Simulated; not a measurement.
# The hydrogen on a lattice site H_F in LiNbF6 (R-3) at charge −1

How does the lattice of LiNbF6 (R-3) respond to H_F at charge −1, and which states lie at the filling edge? The model is a cell of 64 host atoms with 1 F taken out and 1 H put in.

Calculated with an electronic-structure code; plane-wave PAW DFT, PBEsol; relaxation and single points of a defect supercell at fixed charge in a uniform background.

In doubt: warnings of the run leave room for a lower electronic state, so energies may not be the lowest and differences between runs may mislead.

**1. Set-up**

The cell holds 64 atoms: 8 Li, 8 Nb, 47 F and 1 H. Its edges and angles: a = 11.121 Å, b = 11.121 Å, c = 11.121 Å, α = 60.0°, β = 60.0°, γ = 60.0°. It derives from LiNbF6 (space group R-3). Nearest the centre at fractional (0.379, 0.620, 0.622): H30 at 0.00 Å, Nb58 at 1.90 Å, Li25 at 2.03 Å, F48 at 2.69 Å, F55 at 2.69 Å, F12 at 2.69 Å, F21 at 2.69 Å, F31 at 2.87 Å. The cell carries charge −1.

Known beforehand: the electronic dielectric constant, 2.11, and the static one, 6.37, from a response run on this crystal (DFPT, PBEsol) at that run's own cell.

The cell's shortest repeat is 11.1 Å.

The run is spin-polarised, with the moment locked to 1 μB.

**2. Relaxing the atoms, PBEsol**

Each atom starts 0.05 Å or so off its site in a random direction: a symmetric start keeps its symmetry, and would miss off-centre moves and Jahn–Teller distortions. Forces are taken at one point at (¼, ¼, ¼). The cell holds 1 electron more than the neutral one, with a uniform background that keeps it neutral on the whole. The electron count is odd, so at least one spin is unpaired; this run locks the moment at 1 μB.

qm1_M1.relax/input.yaml

```yaml
crystal:
  lattice:
    - [5.55828316, 3.20907631, 9.08242326]
    - [-5.55828316, 3.20907631, 9.08242326]
    - [0.0, -6.41815253, 9.08242329]
  atoms:
    - { symbol: Li, position: [0.25, 0.25, 0.25] }
    - { symbol: Nb, position: [0.0, 0.0, 0.0] }
    - { symbol: F, position: [0.12096965, 0.38015616, 0.3779707] }
    - { symbol: F, position: [0.38015616, 0.3779707, 0.12096965] }
    - { symbol: F, position: [0.3779707, 0.12096965, 0.38015616] }
    - { symbol: F, position: [0.37903035, 0.11984384, 0.1220293] }
    - { symbol: F, position: [0.11984384, 0.1220293, 0.37903035] }
    - { symbol: F, position: [0.1220293, 0.37903035, 0.11984384] }
    - { symbol: Li, position: [0.25, 0.25, 0.75] }
    - { symbol: Nb, position: [0.0, 0.0, 0.5] }
    - { symbol: F, position: [0.12096965, 0.38015616, 0.8779707] }
    - { symbol: F, position: [0.38015616, 0.3779707, 0.62096965] }
    - { symbol: F, position: [0.3779707, 0.12096965, 0.88015616] }
    - { symbol: F, position: [0.37903035, 0.11984384, 0.6220293] }
    - { symbol: F, position: [0.11984384, 0.1220293, 0.87903035] }
    - { symbol: F, position: [0.1220293, 0.37903035, 0.61984384] }
    - { symbol: Li, position: [0.25, 0.75, 0.25] }
    - { symbol: Nb, position: [0.0, 0.5, 0.0] }
    - { symbol: F, position: [0.12096965, 0.88015616, 0.3779707] }
    - { symbol: F, position: [0.38015616, 0.8779707, 0.12096965] }
    - { symbol: F, position: [0.3779707, 0.62096965, 0.38015616] }
    - { symbol: F, position: [0.37903035, 0.61984384, 0.1220293] }
    - { symbol: F, position: [0.11984384, 0.6220293, 0.37903035] }
    - { symbol: F, position: [0.1220293, 0.87903035, 0.11984384] }
    - { symbol: Li, position: [0.25, 0.75, 0.75] }
    - { symbol: Nb, position: [0.0, 0.5, 0.5] }
    - { symbol: F, position: [0.12096965, 0.88015616, 0.8779707] }
    - { symbol: F, position: [0.38015616, 0.8779707, 0.62096965] }
    - { symbol: F, position: [0.3779707, 0.62096965, 0.88015616] }
    - { symbol: H, position: [0.37903035, 0.61984384, 0.6220293] }
    - { symbol: F, position: [0.11984384, 0.6220293, 0.87903035] }
    - { symbol: F, position: [0.1220293, 0.87903035, 0.61984384] }
    - { symbol: Li, position: [0.75, 0.25, 0.25] }
    - { symbol: Nb, position: [0.5, 0.0, 0.0] }
    - { symbol: F, position: [0.62096965, 0.38015616, 0.3779707] }
    - { symbol: F, position: [0.88015616, 0.3779707, 0.12096965] }
    - { symbol: F, position: [0.8779707, 0.12096965, 0.38015616] }
    - { symbol: F, position: [0.87903035, 0.11984384, 0.1220293] }
    - { symbol: F, position: [0.61984384, 0.1220293, 0.37903035] }
    - { symbol: F, position: [0.6220293, 0.37903035, 0.11984384] }
    - { symbol: Li, position: [0.75, 0.25, 0.75] }
    - { symbol: Nb, position: [0.5, 0.0, 0.5] }
    - { symbol: F, position: [0.62096965, 0.38015616, 0.8779707] }
    - { symbol: F, position: [0.88015616, 0.3779707, 0.62096965] }
    - { symbol: F, position: [0.8779707, 0.12096965, 0.88015616] }
    - { symbol: F, position: [0.87903035, 0.11984384, 0.6220293] }
    - { symbol: F, position: [0.61984384, 0.1220293, 0.87903035] }
    - { symbol: F, position: [0.6220293, 0.37903035, 0.61984384] }
    - { symbol: Li, position: [0.75, 0.75, 0.25] }
    - { symbol: Nb, position: [0.5, 0.5, 0.0] }
    - { symbol: F, position: [0.62096965, 0.88015616, 0.3779707] }
    - { symbol: F, position: [0.88015616, 0.8779707, 0.12096965] }
    - { symbol: F, position: [0.8779707, 0.62096965, 0.38015616] }
    - { symbol: F, position: [0.87903035, 0.61984384, 0.1220293] }
    - { symbol: F, position: [0.61984384, 0.6220293, 0.37903035] }
    - { symbol: F, position: [0.6220293, 0.87903035, 0.11984384] }
    - { symbol: Li, position: [0.75, 0.75, 0.75] }
    - { symbol: Nb, position: [0.5, 0.5, 0.5] }
    - { symbol: F, position: [0.62096965, 0.88015616, 0.8779707] }
    - { symbol: F, position: [0.88015616, 0.8779707, 0.62096965] }
    - { symbol: F, position: [0.8779707, 0.62096965, 0.88015616] }
    - { symbol: F, position: [0.87903035, 0.61984384, 0.6220293] }
    - { symbol: F, position: [0.61984384, 0.6220293, 0.87903035] }
    - { symbol: F, position: [0.6220293, 0.87903035, 0.61984384] }
  host:
    repeats: [2, 2, 2]
    atoms:
      - { symbol: Li, position: [0.5, 0.5, 0.5] }
      - { symbol: Nb, position: [0.0, 0.0, 0.0] }
      # ... 6 more atoms of the perfect host
total_charge: -1
basis:
  ecutwfc: 420
  xc_grid: 2
hamiltonian:
  xc: pbesol
kpoints:
  mp_grid: { grid: [1, 1, 1], shift: [0.25, 0.25, 0.25] }
magnetization:
  spin_polarized: true
  initial_magnetization: 1
  spin_locking: { lock_magnetization: hard }
scf:
  occupations: { method: fixed }
  max_iter: 80
output:
  forces: true
  charged_corrections:
    epsilon: 2.11
    static_epsilon: 6.37
    defect_position: [0.37903, 0.619844, 0.622029]
relax:
  f_tol: 0.02
  max_steps: 80
  random_displacement: { amplitude: 0.05, seed: 356 }
checkpoint:
  write: "../qm1_M1.relax.run"
  compress: false
  write_wavefunctions: true
  write_every: 100000
```

Run with:

```sh
> dft run input.yaml --threads 4 --pin off --max-ram 7536MiB --backend cpu --events-out ev --progress --plain --runs-dir out
```

Numbers of over 12 decimals in the logs are rounded to 6 here.

The log of the run:

```text
[... repeated set-up lines and file paths are left out, and long positions are rounded to six places ...]
Engine: dft, aarch64-unknown-linux-gnu
Pseudopotentials: kind: paw
Pseudopotential: Li, paw, valence charge 3, recommended cutoff 420 eV (normal), Li.paw
Pseudopotential: Nb, paw, valence charge 13, recommended cutoff 420 eV (normal), Nb.paw
Pseudopotential: F, paw, valence charge 7, recommended cutoff 420 eV (normal), F.paw
Pseudopotential: H, paw, valence charge 1, recommended cutoff 420 eV (normal), H.paw
Functional definition: PBEsol
  exchange = pbesol_x
  correlation = pbesol_c
Crystal: 64 atoms, lattice volume = 972.017 Å³
Basis set: ecut = 420 eV, 18907 PW (Γ), exchange–correlation on 150×150×150 points (8 copies of the dense FFT grid, shifted against one another)
Bands: 294, of which v1, the nominal top of the filled ones, is band 230 counted from 1 (229 counted from 0)
Symmetry: 1 space group operations
k-points: 1
Non-local potential: Li, projectors of the file, l = 0: 3, l = 1: 2, l = 2: 1
Non-local potential: Nb, projectors of the file, l = 0: 3, l = 1: 2, l = 2: 2, l = 3: 1
Non-local potential: F, projectors of the file, l = 0: 2, l = 1: 2, l = 2: 1
Non-local potential: H, projectors of the file, l = 0: 2, l = 1: 1
PAW form: soft (Blöchl's): semilocal exchange-correlation on the pseudo side does not see the compensation charge
PAW frozen core: Nb, regenerated for the run's functional, and the local potential with it (the file was generated under x = pbe(κ = 0.804, μ = 0.219515), c = pbe(β = 0.066725))
PAW frozen core: F, regenerated for the run's functional, and the local potential with it (the file was generated under x = pbe(κ = 0.804, μ = 0.219515), c = pbe(β = 0.066725))
PAW one-centre angular grid: Li, 110 points (default); XC on 64 Gauss nodes
PAW one-centre angular grid: Nb, 590 points (default); XC on 64 Gauss nodes
PAW one-centre angular grid: F, 110 points (default); XC on 64 Gauss nodes
PAW one-centre angular grid: H, 110 points (default); XC on 64 Gauss nodes
Initial density: superposition of atomic densities (chi_scale 0.1, normalization cell, long waves kept (reshape's long-wave potential 0.29 eV rms))
Starting moments: Σ|m| = 1 μB on 64 of 64 sites
Initial wavefunctions: pseudopotential atomic-orbital guess
Functional: x = pbesol(κ = 0.804, μ = 0.123457), c = pbesol(β = 0.046)
SCF iter   1: F=—  HF=-75292.239764 eV  |F-HF|=—  |Δ(HF+E_count)|=         —  Δρ=3.22e-2 (↑3.22e-2 ↓2.89e-2)  dr2=4.23e1  dr2_m=3.49e-1  M=1.000 μB ∫|m|=1.098 μB  β_m=0.30  ethr=3.10e-3  ⟨swp⟩=5.0  Hψ=1732  notcnv=0  defer=116
preconditioner: auto → Resta (q_TF=auto, 2.408 Å⁻¹)  ε∞=3.6  [insulator: Δε(μ)=0.098 eV  Ē_g=14.346 eV  n_scr=258 (ndim 8)  ℏωp=23.2 eV  f_vac=0.203  ε∞_Penn≈3.6]
spin=Collinear: Resta preconditioning applied to the charge; magnetization (m = ρ↑ − ρ↓) channel mixes plain (no charge-response kernel on spin).
SCF iter   2: F=—  HF=-75285.805799 eV  |F-HF|=—  |Δ(HF+E_count)|=    6.43e0  Δρ=1.77e-2 (↑1.77e-2 ↓1.60e-2)  dr2=1.18e1  dr2_m=1.91e-1  M=1.000 μB ∫|m|=1.069 μB  β_m=0.41  ethr=3.10e-3  ⟨swp⟩=3.0  Hψ=1089  notcnv=0  defer=106
SCF iter   3: F=—  HF=-75284.787482 eV  |F-HF|=—  |Δ(HF+E_count)|=    1.02e0  Δρ=1.70e-2 (↑1.70e-2 ↓7.90e-3)  dr2=7.36e0  dr2_m=4.94e-1  M=1.000 μB ∫|m|=1.134 μB  β_m=0.47  ethr=2.56e-3  ⟨swp⟩=2.0  Hψ=658  notcnv=0  defer=94
SCF iter   4: F=—  HF=-75284.638345 eV  |F-HF|=—  |Δ(HF+E_count)|=   1.49e-1  Δρ=1.45e-2 (↑1.45e-2 ↓5.14e-3)  dr2=5.52e0  dr2_m=3.99e-1  M=1.000 μB ∫|m|=1.160 μB  β_m=0.48  ethr=1.60e-3  ⟨swp⟩=2.0  Hψ=1029  notcnv=0  defer=104
SCF iter   5: F=—  HF=-75284.527807 eV  |F-HF|=—  |Δ(HF+E_count)|=   1.11e-1  Δρ=1.29e-2 (↑1.29e-2 ↓3.47e-3)  dr2=4.20e0  dr2_m=3.38e-1  M=1.000 μB ∫|m|=1.182 μB  β_m=0.47  ethr=1.20e-3  ⟨swp⟩=2.0  Hψ=926  notcnv=0  defer=112
SCF iter   6: F=—  HF=-75284.622921 eV  |F-HF|=—  |Δ(HF+E_count)|=   9.51e-2  Δρ=1.31e-2 (↑1.31e-2 ↓2.55e-3)  dr2=5.13e0  dr2_m=3.33e-1  M=1.000 μB ∫|m|=1.175 μB  β_m=0.39  ethr=9.15e-4  ⟨swp⟩=3.0  Hψ=641  notcnv=0  defer=108
SCF iter   7: F=—  HF=-75284.480689 eV  |F-HF|=—  |Δ(HF+E_count)|=   1.42e-1  Δρ=1.41e-2 (↑1.41e-2 ↓1.51e-3)  dr2=4.90e0  dr2_m=4.39e-1  M=1.000 μB ∫|m|=1.227 μB  β_m=0.54  ethr=9.15e-4  ⟨swp⟩=2.0  Hψ=747  notcnv=0  defer=118
SCF iter   8: F=—  HF=-75284.354372 eV  |F-HF|=—  |Δ(HF+E_count)|=   1.26e-1  Δρ=1.22e-2 (↑1.22e-2 ↓1.37e-3)  dr2=3.69e0  dr2_m=3.29e-1  M=1.000 μB ∫|m|=1.196 μB  β_m=0.58  ethr=9.15e-4  ⟨swp⟩=2.0  Hψ=640  notcnv=0  defer=106
SCF iter   9: F=—  HF=-75284.315776 eV  |F-HF|=—  |Δ(HF+E_count)|=   3.86e-2  Δρ=1.19e-2 (↑1.19e-2 ↓1.29e-3)  dr2=3.47e0  dr2_m=3.16e-1  M=1.000 μB ∫|m|=1.221 μB  β_m=0.79  ethr=8.03e-4  ⟨swp⟩=1.0  Hψ=486  notcnv=0  defer=108
SCF iter  10: F=—  HF=-75284.400562 eV  |F-HF|=—  |Δ(HF+E_count)|=   8.48e-2  Δρ=1.18e-2 (↑1.18e-2 ↓1.77e-3)  dr2=3.21e0  dr2_m=3.03e-1  M=1.000 μB ∫|m|=1.236 μB  β_m=0.63  ethr=7.56e-4  ⟨swp⟩=2.5  Hψ=952  notcnv=0  defer=118
SCF iter  11: F=—  HF=-75284.472469 eV  |F-HF|=—  |Δ(HF+E_count)|=   7.19e-2  Δρ=1.39e-2 (↑1.39e-2 ↓7.88e-4)  dr2=4.62e0  dr2_m=4.25e-1  M=1.000 μB ∫|m|=1.240 μB  β_m=0.57  ethr=7.00e-4  ⟨swp⟩=2.0  Hψ=556  notcnv=0  defer=119
SCF iter  12: F=—  HF=-75284.495845 eV  |F-HF|=—  |Δ(HF+E_count)|=   2.34e-2  Δρ=1.31e-2 (↑1.31e-2 ↓7.11e-4)  dr2=4.20e0  dr2_m=3.73e-1  M=1.000 μB ∫|m|=1.243 μB  β_m=0.40  ethr=7.00e-4  ⟨swp⟩=2.0  Hψ=788  notcnv=0  defer=126
SCF iter  13: F=—  HF=-75284.277437 eV  |F-HF|=—  |Δ(HF+E_count)|=   2.18e-1  Δρ=9.97e-3 (↑9.97e-3 ↓3.85e-4)  dr2=2.52e0  dr2_m=2.22e-1  M=1.000 μB ∫|m|=1.192 μB  β_m=0.37  ethr=7.00e-4  ⟨swp⟩=3.0  Hψ=576  notcnv=0  defer=115
SCF iter  14: F=—  HF=-75284.325481 eV  |F-HF|=—  |Δ(HF+E_count)|=   4.80e-2  Δρ=1.15e-2 (↑1.15e-2 ↓2.43e-4)  dr2=3.28e0  dr2_m=2.90e-1  M=1.000 μB ∫|m|=1.220 μB  β_m=0.24  ethr=5.49e-4  ⟨swp⟩=1.0  Hψ=558  notcnv=0  defer=120
SCF iter  15: F=—  HF=-75284.371883 eV  |F-HF|=—  |Δ(HF+E_count)|=   4.64e-2  Δρ=1.25e-2 (↑1.25e-2 ↓4.68e-4)  dr2=3.91e0  dr2_m=3.44e-1  M=1.000 μB ∫|m|=1.228 μB  β_m=0.39  ethr=5.49e-4  ⟨swp⟩=1.0  Hψ=503  notcnv=0  defer=89
SCF iter  16: F=—  HF=-75284.409235 eV  |F-HF|=—  |Δ(HF+E_count)|=   3.74e-2  Δρ=1.22e-2 (↑1.22e-2 ↓3.51e-4)  dr2=3.88e0  dr2_m=3.31e-1  M=1.000 μB ∫|m|=1.221 μB  β_m=0.16  ethr=5.49e-4  ⟨swp⟩=1.5  Hψ=504  notcnv=0  defer=89
SCF iter  17: F=—  HF=-75284.286377 eV  |F-HF|=—  |Δ(HF+E_count)|=   1.23e-1  Δρ=6.01e-3 (↑6.01e-3 ↓3.05e-4)  dr2=9.31e-1  dr2_m=7.98e-2  M=1.000 μB ∫|m|=1.161 μB  β_m=0.29  ethr=5.49e-4  ⟨swp⟩=1.0  Hψ=614  notcnv=0  defer=94
[...]
SCF iter  13: F=—  HF=-75285.153471 eV  |F-HF|=—  |Δ(HF+E_count)|=   3.53e-7  Δρ=3.64e-5 (↑3.64e-5 ↓4.20e-6)  dr2=2.89e-5  dr2_m=3.07e-6  M=1.000 μB ∫|m|=1.070 μB  β_m=0.13  ethr=9.20e-9  ⟨swp⟩=1.0  Hψ=506  notcnv=0  defer=82
SCF iter  14: F=—  HF=-75285.153471 eV  |F-HF|=—  |Δ(HF+E_count)|=   1.23e-7  Δρ=2.09e-5 (↑2.09e-5 ↓3.01e-6)  dr2=9.17e-6  dr2_m=1.03e-6  M=1.000 μB ∫|m|=1.070 μB  β_m=0.23  ethr=6.30e-9  ⟨swp⟩=1.0  Hψ=506  notcnv=0  defer=82
SCF iter  15: F=—  HF=-75285.153471 eV  |F-HF|=—  |Δ(HF+E_count)|=   9.90e-8  Δρ=9.01e-6 (↑9.01e-6 ↓1.93e-6)  dr2=1.63e-6  dr2_m=1.95e-7  M=1.000 μB ∫|m|=1.070 μB  β_m=0.28  ethr=2.00e-9  ⟨swp⟩=1.0  Hψ=506  notcnv=0  defer=82
SCF iter  16: F=—  HF=-75285.153471 eV  |F-HF|=—  |Δ(HF+E_count)|=   1.14e-7  Δρ=9.68e-6 (↑9.68e-6 ↓1.31e-6)  dr2=2.23e-6  dr2_m=2.06e-7  M=1.000 μB ∫|m|=1.070 μB  β_m=0.21  ethr=3.56e-10  ⟨swp⟩=1.0  Hψ=506  notcnv=0  defer=82
SCF iter  17: F=—  HF=-75285.153471 eV  |F-HF|=—  |Δ(HF+E_count)|=   1.78e-9  Δρ=2.73e-6 (↑2.73e-6 ↓9.35e-7)  dr2=1.12e-7  dr2_m=1.67e-8  M=1.000 μB ∫|m|=1.070 μB  β_m=0.31  ethr=3.56e-10  ⟨swp⟩=1.0  Hψ=506  notcnv=0  defer=82
SCF iter  18: F=—  HF=-75285.153471 eV  |F-HF|=—  |Δ(HF+E_count)|=   7.80e-9  Δρ=3.32e-6 (↑3.32e-6 ↓5.62e-7)  dr2=2.27e-7  dr2_m=2.58e-8  M=1.000 μB ∫|m|=1.070 μB  β_m=0.31  ethr=2.18e-11  ⟨swp⟩=3.0  Hψ=1270  notcnv=0
SCF iter  19: F=—  HF=-75285.153471 eV  |F-HF|=—  |Δ(HF+E_count)|=   4.39e-9  Δρ=2.17e-6 (↑2.17e-6 ↓3.37e-7)  dr2=1.01e-7  dr2_m=1.11e-8  M=1.000 μB ∫|m|=1.070 μB  β_m=0.25  ethr=2.43e-11  ⟨swp⟩=2.0  Hψ=508  notcnv=0  defer=82
iter 20 did not close the SCF: its close was put off for a magnetic moment that had not settled (scf_convergence_deferred on its scf_iter line)
SCF iter  20: F=-75285.153471 eV  HF=-75285.153471 eV  |F-HF|=7.93e-9  |Δ(HF+E_count)|=  8.59e-10  Δρ=7.59e-7 (↑7.59e-7 ↓2.49e-7)  dr2=1.13e-8  dr2_m=1.32e-9  M=1.000 μB ∫|m|=1.070 μB  β_m=0.27  ethr=2.18e-11  ⟨swp⟩=2.0  Hψ=1055  notcnv=0
iter 21 did not close the SCF: its close was put off for a magnetic moment that had not settled (scf_convergence_deferred on its scf_iter line)
SCF iter  21: F=-75285.153471 eV  HF=-75285.153471 eV  |F-HF|=4.48e-9  |Δ(HF+E_count)|=  3.06e-10  Δρ=6.10e-7 (↑6.10e-7 ↓1.78e-7)  dr2=6.92e-9  dr2_m=9.01e-10  M=1.000 μB ∫|m|=1.070 μB  β_m=0.30  ethr=2.46e-12  ⟨swp⟩=1.0  Hψ=1103  notcnv=0
SCF iter  22: F=-75285.153471 eV  HF=-75285.153471 eV  |F-HF|=2.68e-9  |Δ(HF+E_count)|=  3.78e-10  Δρ=4.21e-7 (↑4.21e-7 ↓1.20e-7)  dr2=3.85e-9  dr2_m=4.00e-10  M=1.000 μB ∫|m|=1.070 μB  ethr=1.51e-12  ⟨swp⟩=1.0  Hψ=1103  notcnv=0
SCF 9 converged in 22 iterations: F = -75285.153471 eV  dr2 = 3.85e-9
relax step   9: F+E_penalty+E_count = -75285.15347149 eV  Δ(F+E_penalty+E_count) = -9.880e-4 eV  max|allowed force component| = 6.527e-3 eV/Å  Δτ_max = 0.0098 Å  (22 SCF iters, accepted)
NSCF: frozen V_eff on 1 k-points
the band table was solved once a step of the walk had ended and its energy, with any forces and stress, was formed, with the checks that follow a solve (2356 applications of the Hamiltonian). They found nothing against the state; [...]
SCF converged after 22 iterations
Stability checked in part: among states of this total moment the steps that led to this state did not find it unstable. No probe was made; neither looks for a lower state of another moment (fixed_total_moment; see scf.lower_state_search)
Magnetization: 1.0000 μB (230.0000 up, 229.0000 down)
Absolute magnetization: 1.0766 μB (∫|ρ↑−ρ↓|, with the PAW one-centre terms)
Spin contamination: 0.0011 ħ² per cell (⟨S²⟩ above its minimum at these occupations)
Per-site moments (μB) at R_I (Å): [(5.103085379814556e-6, 0.833490), (0.050139, 0.786520), (0.00253168, 0.787816), [... 61 left out ...]
Free energy (F): -75285.153471 eV
Harris-Foulkes:  -75285.153471 eV  (|F-HF|=2.68e-9)
Internal energy: -75285.153471 eV  (E = F + TS)
E sigma→0 (E₀):  -75285.153471 eV
Fermi energy:    4.341592 (↑ 4.341592, ↓ 1.354614) eV
--- Per-component energies (eV) ---
  E_band       = -5681.124145
  E_kinetic    = 13000.581958
  E_local      = -48270.959429  (includes V_loc(G=0)·N_el)
  E_nonlocal   = 4124.853585
  E_hartree    = 18032.862579
  E_xc         = -5170.886936
  E_vxc        = -6566.191648  (∫ρ·V_xc dr)
  E_paw        = -33383.089669  (= ΣΔE_a)
  E_vpaw       = -4035.228383  (= ΣTr[D̂ρ^β])
  E_aug_tail   = 0.095128  (compensation charges beyond the density's cutoff)
  E_ewald      = -23622.115162
  E_core_change = 3.504475  (= ΣΔE_core)
  E_smearing   = -0.000000  (= −TS)
  E_closure    = -0.000000  (closes the sum)
  E_deformation_potential = -9.614218  (in the stress; not in F)
  Σ components = -75285.153471   (vs F -75285.153471, Δ=0.00e0)
--- Forces (eV/Å), atoms counted from 1 ---
  atom   1  Li    -0.00043922    -0.00062934     0.00001098
  atom   2  Nb    -0.00352888    -0.00067108     0.00195984
  [... 9 atoms left out ...]
  atom  12  F     -0.00086545     0.00050817    -0.00017486
  [... 8 atoms left out ...]
  atom  21  F      0.00054994    -0.00151130    -0.00093331
  [... 3 atoms left out ...]
  atom  25  Li     0.00079458     0.00151711    -0.00052251
  [... 2 atoms left out ...]
  atom  28  F     -0.00146581    -0.00018582     0.00102960
  [... 1 atom left out ...]
  atom  30  H     -0.00019680    -0.00088301     0.00074569
  atom  31  F      0.00009295    -0.00117191    -0.00138453
  atom  32  F     -0.00174698     0.00091368    -0.00064599
  [... 15 atoms left out ...]
  atom  48  F     -0.00322410    -0.00170636    -0.00061387
  [... 6 atoms left out ...]
  atom  55  F      0.00014482     0.00233452     0.00046789
  [... 2 atoms left out ...]
  atom  58  Nb     0.00041540     0.00196637    -0.00131829
  [... 6 atoms left out ...]
  max |Σ_I F_I| component: 1.90e-5 eV/Å
--- Charged-cell corrections in eV (Makov–Payne, q = -1.000 e, ε = 6.370) ---
  F (periodic)     = -75285.153471  (uncorrected; the corrections below are reported, never added to it)
  E_corr1          = +0.329557  (monopole, q²α_M/2εL)
  F Makov-Payne    = -75284.823914  (F + E_corr1; no measured alignment; for a localised charge, not one spread in a band: unchecked)
  no potential alignment in this run, which stands beside a crystal: run the host's input off dft write-host-input, and read the two finished runs by dft place-levels (neither reads a slab, a wire or a sheet, whose cell leaves a vacuum)
--- Band table (eV) ---
  k-point 0 ↑: bands = ["-54.4804", "-54.4783", "-54.4782", "-54.4706", [... 286 left out ...] "12.3662", "12.4195", "12.5671", "12.6570"]
  k-point 0 ↓: bands = ["-54.4145", "-54.4121", "-54.4120", "-54.3992", [... 286 left out ...] "12.3711", "12.4284", "12.5748", "12.6682"]
--- Relaxed structure (9 steps of the walk, 8 accepted, 0 SCFs on fresh bases) ---
  F+E_penalty+E_count = -75285.15347149 eV   max|allowed force component| = 6.527e-3 eV/Å
  atoms:
    - { symbol: Li, position: [0.250886, 0.248903, 0.249960] }
    - { symbol: Nb, position: [0.000272, -0.000635, 0.000251] }
    [... 9 atoms left out ...]
    - { symbol: F, position: [0.377503, 0.379547, 0.625447] }
    [... 8 atoms left out ...]
    - { symbol: F, position: [0.375945, 0.624478, 0.382544] }
    [... 3 atoms left out ...]
    - { symbol: Li, position: [0.250500, 0.749179, 0.750558] }
    [... 2 atoms left out ...]
    - { symbol: F, position: [0.380016, 0.875703, 0.621198] }
    [... 1 atom left out ...]
    - { symbol: H, position: [0.383780, 0.613136, 0.617565] }
    - { symbol: F, position: [0.123098, 0.620002, 0.877158] }
    - { symbol: F, position: [0.124196, 0.874843, 0.620337] }
    [... 15 atoms left out ...]
    - { symbol: F, position: [0.618085, 0.380629, 0.624914] }
    [... 6 atoms left out ...]
    - { symbol: F, position: [0.616058, 0.625516, 0.382126] }
    [... 2 atoms left out ...]
    - { symbol: Nb, position: [0.501149, 0.498236, 0.499531] }
    [... 6 atoms left out ...]
```

Run time: 14 min. Hardware: 4 threads of Arm Neoverse V1, shared host; peak memory 3.1 GiB; 53 min of CPU time.

[end of part 1 of 2]

[Logs are printed without paths, hosts, clocks, repeated set-up lines and the standing remarks that a program may print on its own settings, such as how far it seeks lower states.]

[Hosts, paths, dates, database ids (printed as entryN), source tags and the programs' standing remarks are cut or masked in the printed files.]

[A defect's name tells the site on which it was built; relaxed atoms can leave that site.]

[For some hosts the program warned that the k-mesh of the response run may be too coarse for force constants and the static dielectric constant; such warnings are not shown here.]
